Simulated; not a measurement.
**Phonons of BaIrO3 (Pm-3m) against volume**

Aim: how the phonons of BaIrO3 (Pm-3m) shift with volume, and the thermal expansion that follows.

Method: DFT PBEsol, scalar-relativistic, plane waves, PAW; PAW set soft_1.

## Step 1: Starting point

Symmetry: Pm-3m, No. 221, cubic system. Conventional cell: a = 4.001 Å, b = 4.001 Å, c = 4.001 Å, α = 90.00°, β = 90.00°, γ = 90.00°. Ba has 12 O at 2.83 Å nearest. Ir has 6 O at 2.00 Å nearest. Nearest to O lie 2 Ir at 2.00 Å and 4 Ba at 2.83 Å. Farther neighbours and most contacts between anions are not listed.

Coordinates:

```cif
data_structure
_symmetry_space_group_name_H-M 'Pm-3m'
_symmetry_Int_Tables_number 221
_cell_length_a 4.0010
_cell_length_b 4.0010
_cell_length_c 4.0010
_cell_angle_alpha 90.000
_cell_angle_beta 90.000
_cell_angle_gamma 90.000
_cell_volume 64.05
loop_
_atom_site_label
_atom_site_type_symbol
_atom_site_symmetry_multiplicity
_atom_site_Wyckoff_symbol
_atom_site_fract_x
_atom_site_fract_y
_atom_site_fract_z
_atom_site_occupancy
Ba1 Ba 1 b 0.50000 0.50000 0.50000 1
Ir1 Ir 1 a 0.00000 0.00000 0.00000 1
O1 O 3 d 0.50000 0.00000 0.00000 1
```

## Step 2: Response at finite wavevector

The cell comes from relaxations at this level that are not shown. Stability and thermal properties need the whole zone. Linear response on a 4×4×4 q mesh gives force constants as far as a supercell of that size would.

input.yaml

```yaml
crystal:
  lattice:
    - [4.0010295742, 0.0, 0.0]
    - [0.0, 4.0010295742, 0.0]
    - [0.0, 0.0, 4.0010295742]
  atoms:
    - { symbol: Ba, position: [0.5, 0.5, 0.5] }
    - { symbol: Ir, position: [0.0, 0.0, 0.0] }
    - { symbol: O, position: [0.5, 0.0, 0.0] }
    - { symbol: O, position: [0.0, 0.5, 0.0] }
    - { symbol: O, position: [0.0, 0.0, 0.5] }
kpoints:
  mp_grid: { grid: [12, 12, 12] }
hamiltonian:
  xc: pbesol
  pseudopotentials: { kind: paw, paw: { folder: soft_1 }, xc_functional: pbe }
scf:
  occupations: { method: methfessel_paxton, width: 0.2 }
output:
  eigenvalues: true
phonons:
  method: dfpt
  qmesh: [4, 4, 4]
  temperatures: { t_max: 1000, t_step: 50 }
  qpath:
    path:
      - [[0.0, 0.0, 0.0], [0.0, 0.5, 0.0], [0.5, 0.5, 0.0], [0.0, 0.0, 0.0], [0.5, 0.5, 0.5], [0.0, 0.5, 0.0]]
      - [[0.5, 0.5, 0.5], [0.5, 0.5, 0.0]]
    npoints: 10
```

Started as:

```console
$ dft run input.yaml --threads 4 --pin off --max-ram 10240MiB --backend cpu --events-out ev --progress --plain --runs-dir out
```

Numbers of over 12 decimals in the logs are rounded to 6 here.

The log of the run:

```text
Engine: dft, x86_64-unknown-linux-gnu
Pseudopotentials: kind: paw
Pseudopotential: Ba, paw, valence charge 10, recommended cutoff 420 eV (normal), soft_1/Ba.paw
Pseudopotential: Ir, paw, valence charge 17, recommended cutoff 420 eV (normal), soft_1/Ir.paw
Pseudopotential: O, paw, valence charge 6, recommended cutoff 420 eV (normal), soft_1/O.paw
Functional definition: PBEsol
  exchange = pbesol_x
  correlation = pbesol_c
Crystal: 5 atoms, lattice volume = 64.049 Å³
Basis set: ecut = 420 eV, 1237 PW (Γ), exchange–correlation on 54×54×54 points (8 copies of the dense FFT grid, shifted against one another)
Bands: 28, of which v1, the nominal top of the filled ones, is band 23 counted from 1 (22 counted from 0)
Symmetry: 48 space group operations
k-points: 84 of 1728
Non-local potential: Ba, projectors of the file, l = 0: 3, l = 1: 2, l = 2: 2, l = 3: 2
Non-local potential: Ir, projectors of the file, l = 0: 3, l = 1: 2, l = 2: 2, l = 3: 1
Non-local potential: O, projectors of the file, l = 0: 2, l = 1: 2, l = 2: 1
PAW form: soft (Blöchl's): semilocal exchange-correlation on the pseudo side does not see the compensation charge
PAW frozen core: Ba, regenerated for the run's functional, and the local potential with it (the file was generated under x = pbe(κ = 0.804, μ = 0.219515), c = pbe(β = 0.066725))
PAW frozen core: Ir, regenerated for the run's functional, and the local potential with it (the file was generated under x = pbe(κ = 0.804, μ = 0.219515), c = pbe(β = 0.066725))
PAW frozen core: O, regenerated for the run's functional, and the local potential with it (the file was generated under x = pbe(κ = 0.804, μ = 0.219515), c = pbe(β = 0.066725))
PAW one-centre angular grid: Ba, 194 points (default); XC on 64 Gauss nodes
PAW one-centre angular grid: Ir, 590 points (default); XC on 64 Gauss nodes
PAW one-centre angular grid: O, 110 points (default); XC on 64 Gauss nodes
Initial density: superposition of atomic densities (chi_scale 0.1, normalization cell, long waves kept (reshape's long-wave potential 0.00 eV rms))
Initial wavefunctions: pseudopotential atomic-orbital guess
Functional: x = pbesol(κ = 0.804, μ = 0.123457), c = pbesol(β = 0.046)
SCF iter   1: F=—  HF=-19347.700829 eV  |F-HF|=—  |Δ(HF+E_count)|=         —  Δρ=8.90e-2  dr2=5.47e0  ethr=3.10e-3  ⟨swp⟩=8.0  Hψ=11763  notcnv=0
preconditioner: auto → Kerker (q_TF=auto, 2.572 Å⁻¹)  [metal: Δε(μ)=0.022 eV  Ē_g=11.835 eV  σ=0.200 eV  W_gap=0.09  n_scr=18 (ndim 8)  ℏωp=27.4 eV  f_vac=0.000  D(μ)=3.44/eV (n_scr^D=26)]
SCF iter   2: F=—  HF=-19346.726780 eV  |F-HF|=—  |Δ(HF+E_count)|=   9.74e-1  S|Δr|=    0.00e0  Δρ=4.78e-2  dr2=2.13e0  ethr=3.10e-3  ⟨swp⟩=2.8  Hψ=4336  notcnv=0  defer=56
SCF iter   3: F=—  HF=-19346.107598 eV  |F-HF|=—  |Δ(HF+E_count)|=   6.19e-1  S|Δr|=    0.00e0  Δρ=1.17e-2  dr2=2.35e-1  ethr=3.10e-3  ⟨swp⟩=3.1  Hψ=4448  notcnv=0  defer=56
SCF iter   4: F=—  HF=-19346.021031 eV  |F-HF|=—  |Δ(HF+E_count)|=   8.66e-2  S|Δr|=    0.00e0  Δρ=5.01e-3  dr2=2.05e-2  ethr=5.23e-4  ⟨swp⟩=2.6  Hψ=4560  notcnv=0  defer=44
SCF iter   5: F=—  HF=-19346.014512 eV  |F-HF|=—  |Δ(HF+E_count)|=   6.52e-3  S|Δr|=    0.00e0  Δρ=9.24e-4  dr2=4.45e-4  ethr=4.56e-5  ⟨swp⟩=2.0  Hψ=3522  notcnv=0  defer=44
SCF iter   6: F=—  HF=-19346.014614 eV  |F-HF|=—  |Δ(HF+E_count)|=   1.02e-4  S|Δr|=    0.00e0  Δρ=2.06e-4  dr2=2.60e-5  ethr=9.89e-7  ⟨swp⟩=2.3  Hψ=3707  notcnv=0  defer=44
SCF iter   7: F=—  HF=-19346.014629 eV  |F-HF|=—  |Δ(HF+E_count)|=   1.47e-5  S|Δr|=    0.00e0  Δρ=4.84e-5  dr2=1.85e-6  ethr=5.77e-8  ⟨swp⟩=2.0  Hψ=3617  notcnv=0  defer=44
SCF iter   8: F=—  HF=-19346.014631 eV  |F-HF|=—  |Δ(HF+E_count)|=   1.46e-6  S|Δr|=    0.00e0  Δρ=1.40e-5  dr2=1.57e-7  ethr=4.10e-9  ⟨swp⟩=2.2  Hψ=3384  notcnv=0  defer=44
SCF iter   9: F=—  HF=-19346.014631 eV  |F-HF|=—  |Δ(HF+E_count)|=   7.35e-8  S|Δr|=    0.00e0  Δρ=1.91e-6  dr2=1.45e-9  ethr=3.49e-10  ⟨swp⟩=2.1  Hψ=3577  notcnv=0  defer=44
SCF iter  10: F=—  HF=-19346.014631 eV  |F-HF|=—  |Δ(HF+E_count)|=  8.15e-10  S|Δr|=    0.00e0  Δρ=3.94e-7  dr2=5.30e-11  ethr=3.23e-12  ⟨swp⟩=2.3  Hψ=3859  notcnv=0  defer=44
SCF iter  11: F=-19346.014631 eV  HF=-19346.014631 eV  |F-HF|=3.64e-12  |Δ(HF+E_count)|=  5.09e-11  S|Δr|=    0.00e0  Δρ=5.85e-8  dr2=1.48e-12  ethr=1.00e-12  ⟨swp⟩=10.7  Hψ=12741  notcnv=0
SCF 1 converged in 11 iterations: F = -19346.014631 eV  dr2 = 1.48e-12
  greatest PAW one-centre occupation: 1.000 electrons in one spin orbital (limit 2), on the Ir atom at site 1 (counted from 0), in its partial waves of l = 0
phonons: the bands overlap, so this run is a metal and interpolates without the dipole-dipole term. If the crystal is really an insulator or semiconductor, its LO-TO splitting is missing
NSCF: frozen V_eff on 84 k-points
WARN: eigensolver did not converge (k=16): 1 band(s) unlocked after 20 sweeps at ethr=1.58e-12 eV (storage-precision floor; scheduled 1.00e-12 eV) (lowest unlocked band 27, counted from 0; max residual 1.29e-5 eV among the unlocked bands, 1.29e-5 eV over every band; other slots of this pass that fall short are told together in one closing line; warning suppressed until the next SCF loop or pass starts)
WARN: eigensolver did not converge in 9 slots of this pass, the one above among them; of largest residual over every band (k=25): 1 band(s) unlocked (lowest unlocked band 27, counted from 0; max residual 3.52e-3 eV among the unlocked bands, 3.52e-3 eV over every band); of lowest unlocked band (k=16): band 27
NSCF: frozen V_eff on 343 k-points
DFPT response loops at q = (0, 0, 0) (fractional): preconditioner auto → Kerker (q_TF=auto, 2.572 Å⁻¹) (partly filled bands, converged f_vac=0.000); β = 1.00, the filter's whole step (`scf.mixing.beta` (0.50) is not read by the response loops under this deck's `scf.mixing.preconditioner`; to damp them name `kerker` or `kerker_dos`, under which they read `scf.mixing.beta`, and type it under 1.00, their step now; both keys bind the ground state too); Broyden in place of MSR1
NSCF: frozen V_eff on 1176 k-points
DFPT response loops at q = (0, 0, 0.25) (fractional): mixed as the last ones told, above
NSCF: frozen V_eff on 686 k-points
DFPT response loops at q = (0, 0, -0.5) (fractional): mixed as the last ones told, above
NSCF: frozen V_eff on 2016 k-points
DFPT response loops at q = (0, 0.25, 0.25) (fractional): mixed as the last ones told, above
NSCF: frozen V_eff on 1176 k-points
DFPT response loops at q = (0, 0.25, -0.5) (fractional): mixed as the last ones told, above
NSCF: frozen V_eff on 686 k-points
DFPT response loops at q = (0, -0.5, -0.5) (fractional): mixed as the last ones told, above
NSCF: frozen V_eff on 3456 k-points
DFPT response loops at q = (0.25, 0.25, 0.25) (fractional): mixed as the last ones told, above
NSCF: frozen V_eff on 2016 k-points
DFPT response loops at q = (0.25, 0.25, -0.5) (fractional): mixed as the last ones told, above
NSCF: frozen V_eff on 1176 k-points
DFPT response loops at q = (0.25, -0.5, -0.5) (fractional): mixed as the last ones told, above
NSCF: frozen V_eff on 686 k-points
DFPT response loops at q = (-0.5, -0.5, -0.5) (fractional): mixed as the last ones told, above
SCF converged after 11 iterations
Stability not checked: this state was not tested for a lower state beside it, because cold or Methfessel-Paxton smearing, or corrected tetrahedra, fill the levels in a way that the test cannot read (fill_not_monotonic; see scf.lower_state_search)
Free energy (F): -19346.014631 eV
Harris-Foulkes:  -19346.014631 eV  (|F-HF|=3.64e-12)
Internal energy: -19346.017117 eV  (E = F + TS)
E sigma→0 (E₀):  -19346.015252 eV
Entropy (-TS):   0.002487 eV (0.497 meV/atom)
Fermi energy:    13.943073 eV
--- Per-component energies (eV) ---
  E_band       = -192.308421
  E_kinetic    = 1204.497725
  E_local      = -3092.459383  (includes V_loc(G=0)·N_el)
  E_nonlocal   = 447.264294
  E_hartree    = 1179.539645
  E_xc         = -637.394120
  E_vxc        = -656.487924  (∫ρ·V_xc dr)
  E_paw        = -14710.376357  (= ΣΔE_a)
  E_vpaw       = -454.205274  (= ΣTr[D̂ρ^β])
  E_aug_tail   = 0.002836  (compensation charges beyond the density's cutoff)
  E_ewald      = -3737.614408
  E_core_change = 0.522649  (= ΣΔE_core)
  E_smearing   = 0.002487  (= −TS)
  E_closure    = 0.000000  (closes the sum)
  Σ components = -19346.014631   (vs F -19346.014631, Δ=0.00e0)
--- Band table (eV; the first three rows and the last of 84) ---
  k-point 0: bands = [... 19 lower, 10.7260, 11.5143, 11.5143, 11.5143, 13.5435, 13.5435, 17.2059, 17.2059, ... 1 higher]
  k-point 1: bands = [... 19 lower, 11.0884, 11.2509, 11.6644, 11.6644, 13.5441, 13.9821, 17.3326, 17.3396, ... 1 higher]
  k-point 2: bands = [... 19 lower, 11.1187, 11.1187, 12.1853, 12.1853, 13.5455, 14.7701, 17.6802, 17.7163, ... 1 higher]
  k-point 83: bands = [... 19 lower, 11.8811, 14.6927, 14.6927, 14.6927, 18.6705, 18.6705, 18.6705, 19.7131, ... 1 higher]
--- Phonons (Γ-DFPT): 4 representative perturbations + reference (Σ response iterations 12) ---
  ASR residual: 2.778e-5 → 0.000e0 eV/Å²; symmetrization residual: 5.320e-6 eV/Å²
  ASR residual per site (eV/Å²): 8.81e-6 3.60e-6 2.78e-5 2.78e-5 2.78e-5
  Γ frequencies (cm⁻¹): 0.00 0.00 0.00 48.08 48.08 48.08 78.77 78.77 78.77 125.80 125.80 125.80 559.28 559.28 559.28
--- Phonons (arbitrary-q DFPT): 10 irreducible q on the 4×4×4 mesh ---
  q = [0.0000, 0.0000, 0.0000] (star 1, of the zone-centre solve; hermiticity 6.20e-7, symmetrization 1.88e-13): -0.00 -0.00 0.00 48.08 48.08 48.08 78.77 78.77 78.77 125.80 125.80 125.80 559.28 559.28 559.28
  q = [0.0000, 0.0000, 0.2500] (star 6, 9 solved perturbations in 4536 linear systems a pass and spin channel, the states on 588 of 1728 k-point pairs; hermiticity 4.45e-7, symmetrization 3.77e-13): -68.27 -68.27 63.61 63.61 83.70 92.08 92.08 100.87 121.58 121.58 138.01 187.51 558.54 558.54 641.54
  q = [0.0000, 0.0000, -0.5000] (star 3, 9 solved perturbations in 2646 linear systems a pass and spin channel, the states on 343 of 1728 k-point pairs; hermiticity 3.64e-7, symmetrization 1.27e-11): -142.64 -142.64 79.21 97.34 97.34 113.81 113.81 116.20 116.20 130.69 176.75 225.96 558.01 558.01 708.71
  q = [0.0000, 0.2500, 0.2500] (star 12, 9 solved perturbations in 7686 linear systems a pass and spin channel, the states on 1008 of 1728 k-point pairs; hermiticity 4.98e-7, symmetrization 8.22e-14): -109.17 -30.64 8.86 68.42 84.94 100.77 101.49 119.33 119.93 149.43 160.44 219.11 557.50 638.40 648.75
  q = [0.0000, 0.2500, -0.5000] (star 12, 15 solved perturbations on 588 of 1728 k-point pairs; hermiticity 6.58e-7, symmetrization 1.28e-11): -178.66 -129.70 61.13 64.91 87.33 95.09 106.96 124.96 130.00 173.59 194.20 230.15 556.79 637.30 707.94
  q = [0.0000, -0.5000, -0.5000] (star 3, 9 solved perturbations in 2646 linear systems a pass and spin channel, the states on 343 of 1728 k-point pairs; hermiticity 8.11e-7, symmetrization 1.26e-11): -175.27 -108.10 -108.10 -58.68 -58.68 92.18 121.27 121.27 150.59 212.54 212.54 247.49 556.29 703.44 718.95
  q = [0.2500, 0.2500, 0.2500] (star 8, 4 solved perturbations in 4536 linear systems a pass and spin channel, the states on 1728 of 1728 k-point pairs; hermiticity 8.12e-8, symmetrization 2.89e-13): -129.44 -84.77 -84.77 90.97 91.35 91.35 129.70 129.70 160.64 160.64 174.25 220.12 633.86 646.64 646.64
  q = [0.2500, 0.2500, -0.5000] (star 12, 9 solved perturbations in 7686 linear systems a pass and spin channel, the states on 1008 of 1728 k-point pairs; hermiticity 3.77e-7, symmetrization 1.20e-11): -184.11 -168.93 -95.36 91.04 94.41 107.00 127.77 141.55 162.09 190.01 197.98 211.34 633.57 639.85 705.08
  q = [0.2500, -0.5000, -0.5000] (star 6, 9 solved perturbations in 4536 linear systems a pass and spin channel, the states on 588 of 1728 k-point pairs; hermiticity 4.25e-7, symmetrization 1.03e-11): -188.44 -170.59 -170.59 89.55 89.55 104.94 131.99 131.99 187.43 204.67 218.15 218.15 633.56 702.97 713.56
  q = [-0.5000, -0.5000, -0.5000] (star 1, 4 solved perturbations in 931 linear systems a pass and spin channel, the states on 343 of 1728 k-point pairs; hermiticity 8.32e-8, symmetrization 1.00e-11): -190.92 -190.92 -190.92 115.66 115.66 115.66 162.92 162.92 162.92 228.67 228.67 228.67 690.11 718.80 718.80
  sum rule: each row above includes the acoustic sum rule's correction from the zone centre's row sums; it moved no ω² by more than (0.69 cm⁻¹)²
  mesh force constants: q→R imaginary residual 1.07e-18; ASR residual 2.778e-5 → 0.000e0 eV/Å²; symmetrization residual 1.776e-14 eV/Å²
  interpolated dispersion: 62 rows × 15 modes
  density of states and harmonic sums: on the 16×16×16 q-mesh, interpolated from the force constants of a 4×4×4 supercell (no non-analytic term)
  largest difference from the sums on the solved wave vectors: F 5.94e-3 eV, S 1.60e-5 and C_V 1.01e-5 eV/K
  zero-point energy: 0.195508 eV/cell   skipped modes (ω ≤ 0): 404, of them read as no rigid motion or as one in doubt: 401 (2.460e0 modes/cell left out, lowest -191.24 cm⁻¹)   left out of the sums: 1.64e-1 of the cell's modes: C_V's classical limit lies that fraction below 3 k_B per atom; for a crystal, a wire or a layer, F and S can be off by more, and a phonons.interpolated_qmesh denser along its periods is the remedy for the sampling
```

The job ended after 20 min (4 threads of Intel Xeon Platinum 8559C (Emerald Rapids), shared host; peak memory 6.1 GiB; 76 min of CPU time).

This run has no spin polarisation, although Ir can carry a moment.

Numbers from this step:

| Quantity | Value |
| --- | --- |
| volume per atom | 12.81 Å³ |
| gap on the k-mesh | 0 eV |
| sum-rule residual before enforcement | 2.78e-5 eV/Å² |
| lowest frequency on the path | -191.2 cm⁻¹ |
| point group | m-3m |
| highest frequency on the path or at a solved wavevector | 719 cm⁻¹ |
| highest optical mode at the zone centre (no LO-TO term) | 559.3 cm⁻¹ |
| lowest optical zone-centre mode | 48.08 cm⁻¹ |
| lowest mode on the q mesh (acoustic modes at Γ apart) | -190.9 cm⁻¹ |

Frequencies (cm⁻¹) solved at each irreducible wavevector; negative means imaginary. Frequencies by wavevector, by row:

```tsv
q in reciprocal lattice units	star	mode 1	mode 2	mode 3	mode 4	mode 13	mode 14	mode 15
0 0 0	1	0	0	0	48.1	559.3	559.3	559.3
0 0 0.25	6	-68.3	-68.3	63.6	63.6	558.5	558.5	641.5
0 0 -0.5	3	-142.6	-142.6	79.2	97.3	558	558	708.7
0 0.25 0.25	12	-109.2	-30.6	8.9	68.4	557.5	638.4	648.8
0 0.25 -0.5	12	-178.7	-129.7	61.1	64.9	556.8	637.3	707.9
0 -0.5 -0.5	3	-175.3	-108.1	-108.1	-58.7	556.3	703.4	719
0.25 0.25 0.25	8	-129.4	-84.8	-84.8	91	633.9	646.6	646.6
0.25 0.25 -0.5	12	-184.1	-168.9	-95.4	91	633.6	639.9	705.1
0.25 -0.5 -0.5	6	-188.4	-170.6	-170.6	89.5	633.6	703	713.6
-0.5 -0.5 -0.5	1	-190.9	-190.9	-190.9	115.7	690.1	718.8	718.8
```

Symmetry leaves 10 wavevectors to solve. The lowest mode among them, the acoustic zeros apart, lies at q = (-0.5, -0.5, -0.5) and is imaginary, 190.9i cm⁻¹, so the energy falls along it.

## Step 3: Relaxing at another volume, volume ratio 0.97

The volume is scaled by 0.97 and held; symmetry leaves nothing to relax, so this is a single point. The modes can then be followed against volume.

input.yaml, the sections that differ from step 2:

```yaml
crystal:
  lattice:
    - [3.9606123707, 0.0, 0.0]
    - [0.0, 3.9606123707, 0.0]
    - [0.0, 0.0, 3.9606123707]
  atoms:
    - { symbol: Ba, position: [0.5, 0.5, 0.5] }
    - { symbol: Ir, position: [0.0, 0.0, 0.0] }
    - { symbol: O, position: [0.5, 0.0, 0.0] }
    - { symbol: O, position: [0.0, 0.5, 0.0] }
    - { symbol: O, position: [0.0, 0.0, 0.5] }
output:
  forces: true
  stress: true
  eigenvalues: true
# kpoints, hamiltonian, scf: as in step 2
# phonons: removed
```

The log of the run:

```text
[...]
Crystal: 5 atoms, lattice volume = 62.128 Å³
Basis set: ecut = 420 eV, 1213 PW (Γ), exchange–correlation on 54×54×54 points (8 copies of the dense FFT grid, shifted against one another)
Bands: 28, of which v1, the nominal top of the filled ones, is band 23 counted from 1 (22 counted from 0)
Symmetry: 48 space group operations
[...]
k-points: 84 of 1728
[...]
k-point 0: bands = [... 19 lower, 11.1712, 12.0379, 12.0379, 12.0379, 14.2409, 14.2409, 17.7516, 17.7516, ... 1 higher]
  k-point 1: bands = [... 19 lower, 11.5739, 11.7735, 12.1860, 12.1860, 14.2417, 14.6880, 17.8838, 17.8905, ... 1 higher]
  k-point 2: bands = [... 19 lower, 11.6110, 11.6110, 12.7201, 12.7201, 14.2437, 15.5049, 18.2462, 18.2834, ... 1 higher]
  k-point 83: bands = [... 19 lower, 12.3815, 15.3687, 15.3687, 15.3687, 19.3110, 19.3110, 19.3110, 20.5995, ... 1 higher]
[key lines of the parts left out:]
SCF converged after 9 iterations
Free energy (F): -19345.979498 eV
Fermi energy:    14.579177 eV
P = ⅓ Tr σ = 6.0275 GPa (60.275 kbar)
```

The job ended after 1.6 s (4 threads; peak memory 0.52 GiB; 5.7 s of CPU time).

This run has no spin polarisation although its electron count is odd.

This step gave:

| Item | Value |
| --- | --- |
| pressure | 6.027 GPa |
| volume per atom | 12.43 Å³ |

(Part 1 of 2 ends here.)

[Logs are printed without paths, hosts, clocks, repeated set-up lines and the standing remarks that a program may print on its own settings, such as how far it seeks lower states.]

[Hosts, paths, dates, database ids (printed as entryN), source tags and the programs' standing remarks are cut or masked in the printed files.]
